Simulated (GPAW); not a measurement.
# A resonance of the Si K edge of SiO2 (I-42d) against bond length

The cell was scaled uniformly, with the atoms at fixed fractional places, and the Si K spectrum of atom 1 (4 O at 1.62 Å (tetrahedral, site symmetry -4) at V × 1) was computed each time (GPAW, LDA, full core hole (charged cell), 12-atom cell with 5.0 Å between holes, 5×5×4 k points, dipole transitions, Gaussian full width 0.9 eV up to 4 eV, rising linearly to 3.5 eV at 25 eV). One of the maxima over 12 eV that can be followed through the series is drawn at random; its energy counts from each run's own zero, the lowest empty level, and is refined by a parabola through three grid points.

| volume | nearest distance R (Å) | maximum (eV) |
| --- | --- | --- |
| V × 0.94 | 1.588 | 19.64 |
| V × 0.97 | 1.605 | 19.28 |
| V × 1 | 1.621 | ? |
| V × 1.03 | 1.637 | 18.66 |
| V × 1.06 | 1.653 | 18.38 |

**Question.** A scattering resonance should follow E = a + b/R². Fit this to the given rows and predict the maximum at V × 1.

With x = 1/R²: 0.39655, 0.38819, 0.37317 and 0.36598 Å⁻², mean 0.38097; the mean of E is 18.990 eV. Σ(x − x̄)(E − Ē) = 0.02394 and Σ(x − x̄)² = 0.0005804, so b = 41.2 eV Å² and a = 18.990 − 41.2 × 0.38097 = 3.28 eV. The line passes the given rows within 0.01 eV. At R = 1.621 Å, x = 0.38057 and E = 18.97 eV. The run gives 18.95 eV: the interpolation misses by +0.02 eV, against a total move of 1.26 eV over the series. The offset a shouldn't be read as the rule's energy origin: the zero itself moves with volume. Over so small a range of R any smooth trend fits this form. The holes are only 5.0 Å apart, so the shape is probably not converged with cell size; no larger cell was run here. The mesh is coarse (0.25 Å⁻¹ between points), so small maxima may be mesh ripples.

Wall times in the study that this comes from, which may hold more runs than are used here (GPAW, LDA, SiO2, cutoff 500 eV), all on 4 MPI ranks of Arm Neoverse V2, shared host:

| run | atoms | k-mesh | spectrum's k-mesh | empty bands | core hole | wall time |
| --- | --- | --- | --- | --- | --- | --- |
| SCF | 6 | 7×7×7 | – | – | – | 13 s |
| core-level spectrum | 12 | 4×4×3 | 5×5×4 | 103 | FCH | 2.2 min |
| core-level spectrum | 12 | 4×4×3 | 5×5×4 | 97 | FCH | 2 min |
| core-level spectrum | 12 | 4×4×3 | 5×5×4 | 100 | FCH | 2.1 min |
| core-level spectrum | 12 | 4×4×3 | 5×5×4 | 106 | FCH | 2.2 min |
| core-level spectrum | 12 | 4×4×3 | 5×5×4 | 109 | FCH | 2.3 min |

[Hosts, paths, dates, database ids (printed as entryN), source tags and the programs' standing remarks are cut or masked in the printed files.]

[Lists of maxima count a maximum above −3 eV only where it reaches 4 % of the highest in the window and stands out from its surroundings by 2 % of it (1.5 % where it reaches 55 %); shoulders and weaker maxima are passed over, and of the rest the first, up to two pre-edge ones and the few strongest are named.]
